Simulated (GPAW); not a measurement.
Planning a run of GPAW 26.7.0 on BiTeI (P3m1). The input:

```python
import json
import numpy as np
from gpaw.mpi import world
from gpaw.response.g0w0 import G0W0

gw = G0W0('full.gpw',
    filename='gw',
    kpts=[0, 2],
    bands=(12, 16),
    ecut=100,
    nbands=253,
    integrate_gamma='WS',
    mpa={'npoles': 4, 'wrange': [0, 40], 'varpi': 20.0, 'eta0': 0.01, 'eta_rest': 1.0, 'alpha': 1})
gw.calculate()
res = {mode: {k: v for k, v in r.items() if k != 'sigma_eskwn'}
       for mode, r in gw.all_results.items()}

if world.rank == 0:
    with open('result.json', 'w') as f:
        json.dump(res, f, default=lambda x: x.tolist())
```

```sh
mpirun -n 8 gpaw python run.py
```

The stored states that it reads are on a 3×3×4 mesh. The structure is trigonal, space group P3m1 (No. 156). The conventional cell has a = 4.339 Å, b = 4.339 Å, c = 6.854 Å, α = 90.00°, β = 90.00°, γ = 120.00°. Bi has 3 Te at 2.98 Å and 3 I at 3.20 Å nearest. Nearest to Te lie 3 Bi at 2.98 Å. Nearest to I lie 3 Bi at 3.20 Å. Farther neighbours and most contacts between anions are not listed.

Estimate wall time and host memory on 8 MPI ranks of AMD EPYC 9B45 (Zen 5), shared host.

It took 76 s; on shared hardware allow 38 s to 2.5 min. Peak host memory was 3.7 GiB.

The screening grows as filled bands × empty bands × pairs of k points, times the square of the screening basis for the matrix.

[Paths, hosts, dates, memory and timing lines, banners, echoed tables and standing remarks are left out of the program output.]

[Logs are printed without paths, hosts, clocks, repeated set-up lines and the standing remarks that a program may print on its own settings, such as how far it seeks lower states.]

[Runs of the session that timed out or met a known fault of the program may be left out.]

[Hosts, paths, dates, database ids (printed as entryN), source tags and the programs' standing remarks are cut or masked in the printed files.]
